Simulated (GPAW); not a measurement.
Planning a run of GPAW 26.7.0 on GaP (F-43m). The input:

```python
import json
import numpy as np
from gpaw.mpi import world
from gpaw.response.g0w0 import G0W0

gw = G0W0('full.gpw',
    filename='gw',
    kpts=[0, 12],
    bands=(2, 6),
    ecut=105,
    nbands=98,
    integrate_gamma='WS',
    ppa=True,
    xc='rALDA',
    fxc_mode='GWG')
gw.calculate()
res = {mode: {k: v for k, v in r.items() if k != 'sigma_eskwn'}
       for mode, r in gw.all_results.items()}

if world.rank == 0:
    with open('result.json', 'w') as f:
        json.dump(res, f, default=lambda x: x.tolist())
```

```sh
mpirun -n 4 gpaw python run.py
```

The stored states that it reads are on a 6×6×6 mesh. The structure is cubic, space group F-43m (No. 216). Conventional cell: a = 5.450 Å, b = 5.450 Å, c = 5.450 Å, α = 90.00°, β = 90.00°, γ = 90.00°. Nearest to Ga lie 4 P at 2.36 Å. Nearest to P lie 4 Ga at 2.36 Å. Farther neighbours are not listed.

**Question.** Estimate wall time and host memory on 4 MPI ranks of Intel Xeon 6975P-C (Granite Rapids), shared host.

It took 2 min; on shared hardware allow 59 s to 4 min. Peak host memory was 1.9 GiB.

The screening grows as filled bands × empty bands × pairs of k points, times the square of the screening basis for the matrix.

[Paths, hosts, dates, memory and timing lines, banners, echoed tables and standing remarks are left out of the program output.]

[Logs are printed without paths, hosts, clocks, repeated set-up lines and the standing remarks that a program may print on its own settings, such as how far it seeks lower states.]

[Runs of the session that timed out or met a known fault of the program may be left out.]

[Hosts, paths, dates, database ids (printed as entryN), source tags and the programs' standing remarks are cut or masked in the printed files.]
